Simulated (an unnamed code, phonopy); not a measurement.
Entries from a set of simulations; values are calculated unless marked as measured.

## Au (Gold, Fm-3m): thermal expansion from first principles

Symmetry: Fm-3m, No. 225, cubic system. The conventional cell has a = 4.083 Å, b = 4.083 Å, c = 4.083 Å, α = 90.00°, β = 90.00°, γ = 90.00°. Nearest to Au lie 12 Au at 2.89 Å.

```yaml
method: DFT PBEsol, scalar-relativistic, plane waves, PAW
program: the unnamed code and phonopy 4.10.0
settings_of_one_run: cutoff 550 eV, 20×20×20 k-mesh, Methfessel-Paxton occupations, smearing width 0.2 eV, search for lower states off, highest temperature 1200 K, menu sort converge, 4×4×4 q-mesh, PAW set soft 2
cost: 7 runs, 75 min in all on 8 threads of Arm Neoverse V1, shared host (the runs of this entry)
notes: The database entry behind the starting cell differs from later determinations by our own check (0.1 to 0.3 % short, probably kX units). The program’s warnings: thermal expansion settings. Between 298.15 and 1200 K the bulk modulus falls by 90 % and the Grüneisen parameter grows; in this range the quasi-harmonic approximation, which lacks anharmonicity at fixed volume, tends to overshoot. C_P at room temperature is 104 % of the classical 3R an atom; C_V is 99 %, and the rest is expansion work. In this metal the study includes the electrons’ free energy, which adds a term that grows with temperature, so the heat capacities need not level off at 3R.
settings_of_these_figures: PBEsol, 550 eV, k 20×20×20, q 4×4×4
volume_expansion_coefficient_at_298_k: 51.27 1e-6/K
c_p_at_298_k: 26.01 J/mol-atom/K
entropy_at_298_k: 49.62 J/mol-atom/K
isothermal_bulk_modulus_at_298_k: 154.9 GPa
grueneisen_parameter_at_298_k: 3.338
volume_at_298_k: 17.27 Å³/atom
principal_linear_expansion_coefficients_at_298_k: 17.09, 17.09, 17.09 1e-6/K
```

Near room temperature Au (Gold) expands by 51.3 × 10⁻⁶/K in volume by PBEsol, with C_P = 26.0 J/(mol K) per mole of atoms and B_T = 155 GPa. At some temperatures (first at 1200 K) the program's own estimate of the fit error is large against the linear coefficients, so those rows are unreliable.

[Logs are printed without paths, hosts, clocks, repeated set-up lines and the standing remarks that a program may print on its own settings, such as how far it seeks lower states.]

[Hosts, paths, dates, database ids (printed as entryN), source tags and the programs' standing remarks are cut or masked in the printed files.]

[A step with changed settings may run another functional than the one named; its input shows which.]
